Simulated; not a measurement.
# Charge state 0 of Mg_Al in AlN (F-43m), part 2 of 2

One charge state (0) of a substitutional impurity in AlN (F-43m), run in a cell of 54 host atoms with 1 Al taken out and 1 Mg put in.

Plane-wave PAW DFT, r2SCAN; relaxation and single points of a defect supercell.

So far: Set-up; Relaxing the atoms, r2SCAN.

### 3. Levels and charges at this geometry

Level of this step: plane-wave PAW DFT, r2SCAN; single point of a neutral defect supercell on the structure relaxed with r2SCAN; PAW set soft_1.

Defect states can disperse in a cell of this size, so the energy is taken again at a 2×2×2 shifted mesh, on the relaxed structure. This run also reports how far each state near the gap is spread, and the spin density at the nuclei.

The sampling is now a 2×2×2 shifted mesh.

The input, q0_M1.point/input.yaml:

```yaml
crystal:
  checkpoint: "../q0_M1.relax.run"
  host: checkpoint
basis:
  ecutwfc: 500
  xc_grid: 2
hamiltonian:
  xc: r2scan
  pseudopotentials: { kind: paw, paw: { folder: soft_1 } }
kpoints:
  mp_grid: { grid: [2, 2, 2], shift: [0.5, 0.5, 0.5] }
magnetization:
  spin_polarized: true
  initial_magnetization: 1
  spin_locking: { lock_magnetization: hard }
scf:
  occupations: { method: fermi_dirac, width: 0.01 }
  max_iter: 60
output:
  forces: true
  eigenvalues: true
  charged_corrections:
    epsilon: 4.64
    static_epsilon: 8.51
    defect_position: [0.333333, 0.666667, 0.666667]
  eigenstates: { localisation: true }
  populations: true
  efg: {}
checkpoint:
  read: "../q0_M1.relax.run"
  write: "../q0_M1.point.run"
  compress: false
  write_wavefunctions: false
  write_every: 100000
```

Started as:

```bash
$ dft run input.yaml --threads 4 --pin off --max-ram 7536MiB --backend cpu --events-out ev --progress --plain --runs-dir out
```

Numbers of over 12 decimals in the logs are rounded to 6 here.

The log of the run:

```text
[...]
Warning: at least one further symmetry operation maps every atom of the structure, as the run holds it, onto an atom to within 2.33e-5 (fractional), and is not used: no operation is sought that the atoms, as the run holds them, miss by more than 2.00e-5, [...]
[...]
crystal.checkpoint: the structure is that of <dir>, a `relax` run, at its step 9: its result, under r2scan at a charge of 0 e; 54 atoms read, 0 with a starting moment; crystal.structure_sha256 for this input is
[...]
Crystal: 54 atoms, lattice volume = 563.102 Å³
Basis set: ecut = 500 eV, 14331 PW (Γ), exchange–correlation on 144×144×144 points (8 copies of the dense FFT grid, shifted against one another)
Bands: 166, of which v1, the nominal top of the filled ones, is band 112 counted from 1 (111 counted from 0)
Symmetry: 1 space group operations
[...]
k-points: 4 of 8 (time reversal used)
[...]
Stability of the state it starts from, as read at its close in the collinear treatment: not read, because the mixer in use, unlike msr1, does not test its closes by its own steps (another_mixer); its run was given moments
Starting moments: Σ|m| = 1 μB on 54 of 54 sites; this step starts from the density that it was given
[...]
SCF iter   1: F=—  HF=-26450.082673 eV  |F-HF|=—  |Δ(HF+E_count)|=         —  Δρ=4.12e-3 (↑1.76e-3 ↓4.12e-3)  dr2=1.93e-1  dr2_τ=3.29e-3  dr2_m=1.80e-2  M=1.000 μB ∫|m|=1.152 μB  β_m=1.20  ethr=8.55e-5  ⟨swp⟩=9.4  Hψ=8783  notcnv=0  defer=4
[...]
spin=Collinear: Kerker preconditioning applied to the charge; magnetization (m = ρ↑ − ρ↓) channel mixes plain (no charge-response kernel on spin).
SCF iter   2: F=—  HF=-26450.088467 eV  |F-HF|=—  |Δ(HF+E_count)|=   5.79e-3  Δρ=3.27e-3 (↑1.66e-3 ↓3.27e-3)  dr2=2.12e-1  dr2_τ=7.10e-4  dr2_m=5.46e-3  M=1.000 μB ∫|m|=1.144 μB  β_m=1.20  ethr=8.55e-5  ⟨swp⟩=2.2  Hψ=2489  notcnv=0  defer=93  κ⁻¹=1.0e0(r=1)
[...]
SCF iter  15: F=-26450.065321 eV  HF=-26450.065321 eV  |F-HF|=1.21e-9  |Δ(HF+E_count)|=   2.87e-9  Δρ=6.23e-7 (↑4.27e-7 ↓6.23e-7)  dr2=4.93e-9  dr2_τ=8.11e-11  dr2_m=4.01e-10  M=1.000 μB ∫|m|=1.135 μB  ethr=4.30e-12  ⟨swp⟩=2.5  Hψ=2260  notcnv=0
SCF 1 converged in 15 iterations: F = -26450.065321 eV  dr2 = 4.93e-9
[...]
this state was not tested for a lower state beside it, because the mixer in use, unlike msr1, does not test its closes by its own steps (another_mixer; see scf.mixing.algorithm and scf.lower_state_search)
SCF converged after 15 iterations
Magnetization: 1.0000 μB (112.0000 up, 111.0000 down)
Absolute magnetization: 1.1364 μB (∫|ρ↑−ρ↓|, with the PAW one-centre terms)
[...]
Per-site moments (μB) at R_I (Å): [(-1.0095911485579981e-5, 0.778924), (0.000506799, 0.779291), (-9.469411459740588e-6, 0.778992), [... 51 left out ...]
Free energy (F): -26450.065321 eV
[...]
Internal energy: -26450.061850 eV  (E = F + TS)
E sigma→0 (E₀):  -26450.063585 eV
Entropy (-TS):   -0.003471 eV (-0.064 meV/atom)
Fermi energy:    6.978115 (↑ 8.908913, ↓ 6.978115) eV
[...]
--- Forces (eV/Å), atoms counted from 1 ---
  atom   1  Al     0.06849528     0.02418285     0.05468679
  atom   2  N     -0.05571921    -0.03984939    -0.06848249
  [... 2 atoms left out ...]
  atom   5  Al     0.10097563    -0.05385528    -0.03044709
  [... 12 atoms left out ...]
  atom  18  N      0.02715808    -0.10310955     0.03162590
  [... 2 atoms left out ...]
  atom  21  Al    -0.03067222    -0.05341386     0.10071267
  [... 1 atom left out ...]
  atom  23  Al     0.10381588    -0.06871029     0.10414507
  [... 6 atoms left out ...]
  atom  30  N      0.15573121    -0.15583579     0.15565233
  atom  31  Al     0.04511002     0.11150046    -0.09668319
  [... 2 atoms left out ...]
  atom  34  N      0.03174317    -0.10287411     0.02730852
  atom  35  Mg    -0.19338180     0.20314531    -0.19245823
  atom  36  N     -0.02325400    -0.07282798    -0.02308071
  [... 16 atoms left out ...]
  atom  53  Al    -0.09703691     0.11130718     0.04557519
  [... 1 atom left out ...]
  max |Σ_I F_I| component: 3.10e-3 eV/Å
--- PAW observables at the nuclei: V_zz in 10²¹ V/m², potentials from the cell's mean, atoms counted from 1 ---
  [... 8 lines on atoms farther from the defect left out ...]
  atom   5  Al V_zz =    -0.770784   η = 0.5756   by run symmetry: allowed
            electrostatic potential = -1230.866277 V   contact ρ = 10108.303568 e/Å³   contact ρ_s (e/Å³): all electrons -0.063856, valence -0.065748
  [... 24 lines on atoms farther from the defect left out ...]
  atom  18  N  V_zz =    +0.965410   η = 0.3308   by run symmetry: allowed
[...]
atom  21  Al V_zz =    -0.770340   η = 0.5756   by run symmetry: allowed
[...]
atom  23  Al V_zz =    -0.936457   η = 0.0403   by run symmetry: allowed
[...]
atom  30  N  V_zz =    +5.104592   η = 0.0561   by run symmetry: allowed
[...]
atom  31  Al V_zz =    -0.880330   η = 0.5688   by run symmetry: allowed
[...]
atom  34  N  V_zz =    +0.966043   η = 0.3303   by run symmetry: allowed
[...]
atom  35  Mg V_zz =    +2.147403   η = 0.2566   by run symmetry: allowed
[...]
atom  36  N  V_zz =    -1.065933   η = 0.3672   by run symmetry: allowed
[...]
atom  53  Al V_zz =    -0.880613   η = 0.5683   by run symmetry: allowed
[...]
--- Band table (eV; the first three rows and the last of 8) ---
[...]
[... further k-points left out ...]
--- Löwdin populations: 54 sites ---
  site symbol       q [e]    m [muB]
     0     Al      1.8903    -0.0001
     1      N      6.0459     0.0007
  [... 2 atoms left out ...]
     4     Al      1.9182    -0.0073
  [... 12 atoms left out ...]
    17      N      6.1430     0.1414
  [... 2 atoms left out ...]
    20     Al      1.9182    -0.0073
  [... 1 atom left out ...]
    22     Al      1.9164    -0.0026
  [... 6 atoms left out ...]
    29      N      5.9909     0.4452
    30     Al      1.9107    -0.0026
  [... 2 atoms left out ...]
    33      N      6.1430     0.1414
    34     Mg      8.3751    -0.0101
    35      N      6.1797     0.0590
  [... 16 atoms left out ...]
    52     Al      1.9107    -0.0026
  [... 1 atom left out ...]
  spilling = 0.007909 (of n_electrons = 223.000000)
```

Elapsed: 2.2 min, on 4 threads of Arm Neoverse V1, shared host; peak memory 3 GiB; 8.6 min of CPU time.

Under r2SCAN at a 2×2×2 shifted mesh the largest force component on this structure is 0.27 eV/Å, so it isn't at rest in these settings.

States next to the filling edge at the first k-point, on the run's own zero (eigenstates.tsv). The participation number counts the atoms that a state is spread over, of 54; bands count from 0.

| spin | band | energy (eV) | occupation | participation | largest share on | share |
| --- | --- | --- | --- | --- | --- | --- |
| down | 105 | 6.387 | 1.00 | 27.7 | N36 | 0.07 |
| down | 106 | 6.390 | 1.00 | 27.4 | N36 | 0.08 |
| down | 107 | 6.559 | 1.00 | 27.0 | N38 | 0.06 |
| down | 108 | 6.572 | 1.00 | 27.1 | N10 | 0.06 |
| down | 109 | 6.684 | 1.00 | 5.3 | N36 | 0.40 |
| down | 110 | 6.982 | 0.40 | 6.6 | N18 | 0.26 |
| down | 111 | 7.238 | 0.00 | 4.7 | N30 | 0.42 |
| down | 112 | 11.821 | 0.00 | 49.8 | Al9 | 0.03 |
| down | 113 | 11.885 | 0.00 | 49.7 | Al9 | 0.03 |
| down | 114 | 11.893 | 0.00 | 49.8 | Al23 | 0.03 |
| down | 115 | 12.060 | 0.00 | 53.2 | N14 | 0.02 |
| up | 106 | 6.356 | 1.00 | 27.8 | N36 | 0.07 |
| up | 107 | 6.411 | 1.00 | 27.6 | N30 | 0.09 |
| up | 108 | 6.513 | 1.00 | 24.9 | N10 | 0.07 |
| up | 109 | 6.528 | 1.00 | 8.8 | N36 | 0.30 |
| up | 110 | 6.634 | 1.00 | 29.5 | N36 | 0.08 |
| up | 111 | 6.724 | 1.00 | 11.4 | N18 | 0.18 |
| up | 112 | 11.814 | 0.00 | 49.9 | Al9 | 0.03 |
| up | 113 | 11.883 | 0.00 | 49.7 | Al9 | 0.03 |
| up | 114 | 11.888 | 0.00 | 49.8 | Al23 | 0.03 |
| up | 115 | 12.033 | 0.00 | 53.3 | N14 | 0.02 |
| up | 116 | 12.638 | 0.00 | 50.1 | Al29 | 0.03 |

Valence electrons by atom (Löwdin), nearest atoms first, with the excess over far atoms of the same element, which can also hold differences between inequivalent host sites (the log counts sites from 0):

| atom | distance from the centre (Å) | electrons | excess |
| --- | --- | --- | --- |
| Mg35 | 0.03 | 8.375 | - |
| N36 | 2.01 | 6.180 | 0.137 |
| N34 | 2.02 | 6.143 | 0.100 |
| N18 | 2.02 | 6.143 | 0.100 |
| N30 | 2.09 | 5.991 | -0.052 |
| Al23 | 3.08 | 1.916 | 0.029 |
| Al21 | 3.09 | 1.918 | 0.031 |
| Al5 | 3.09 | 1.918 | 0.031 |

The largest moments in the atoms' spheres: N30 0.30, N34 0.10, N18 0.10, N42 0.07, N20 0.07, N36 0.04 μB.

Contact couplings A = (2/3) μ0 ge μB gN μN ρs / (2S h), for each element's most abundant magnetic isotope:

| atom | isotope | distance from the centre (Å) | contact spin density (e/Å³) | A (MHz) |
| --- | --- | --- | --- | --- |
| Al47 | 27Al | 3.12 | -0.131 | -22.6 |
| Al25 | 27Al | 3.12 | -0.131 | -22.6 |
| Al29 | 27Al | 3.14 | -0.109 | -18.9 |
| N30 | 14N | 2.09 | 0.367 | 17.5 |
| Al5 | 27Al | 3.09 | -0.0639 | -11.0 |
| Al21 | 27Al | 3.09 | -0.0639 | -11.0 |
| Al51 | 27Al | 3.10 | -0.0447 | -7.7 |
| Al13 | 27Al | 3.10 | -0.0447 | -7.7 |
| Al37 | 27Al | 5.35 | -0.0412 | -7.1 |
| Mg35 | 25Mg | 0.03 | -0.169 | 6.9 |

From the caveats of place-levels on the r2SCAN run of this state at a 2×2×2 shifted mesh, each cut to its opening words:

- charge 0 (1 μB): the far atoms show a dipole or second moment of the defect's charge, for which the correction takes or leaves out 0.054 eV: further moments aren't read, and [...]
- charge 0 (1 μB): flagged: stability check not made

### 4. What came out

| Item | Value |
| --- | --- |
| charge | 0 |
| total moment | 1.00 μB, locked in the input |
| energy gained in the first finished relaxation of this state as set up | 2.01 eV, from the randomly displaced start |
| largest displacement from the ideal sites | 0.20 Å |
| neighbours of Mg35 | N 2.00, N 2.01, N 2.01, N 2.12, Al 3.05, Al 3.06, Al 3.06, Al 3.09, Al 3.09, Al 3.10, Al 3.10, Al 3.11, Al 3.11 Å |
| move of Mg35 off its site | 0.03 Å |
| states at the filling edge | filled in part |
| largest moment in an atom's sphere | 0.30 μB on N30 |

At charge 0 the cell relaxes by 2.01 eV from its start (a figure that depends in part on that start) in its first finished relaxation; after the last one (r2SCAN) atoms stand up to 0.20 Å from the ideal sites. place-levels (r2SCAN) holds charge 0 at 1 μB, and puts (+1/0) at -0.02 eV and (0/−1) at 0.56 eV above the valence top, with a gap of 3.92 eV. The energy fell by 2.006 eV from the randomly displaced start; against the sites as typed, N30 ends farthest off, by 0.20 Å. Under r2SCAN at a 2×2×2 shifted mesh, some levels at the filling edge are filled in part, under a smearing of 0.01 eV. Keep in mind: r2SCAN makes the gap too small and tends to spread out bound carriers; force components of up to 0.27 eV/Å remain in a run at the final settings.

[Logs are printed without paths, hosts, clocks, repeated set-up lines and the standing remarks that a program may print on its own settings, such as how far it seeks lower states.]

[Hosts, paths, dates, database ids (printed as entryN), source tags and the programs' standing remarks are cut or masked in the printed files.]

[A defect's name tells the site on which it was built; relaxed atoms can leave that site.]

[For some hosts the program warned that the k-mesh of the response run may be too coarse for force constants and the static dielectric constant; such warnings are not shown here.]
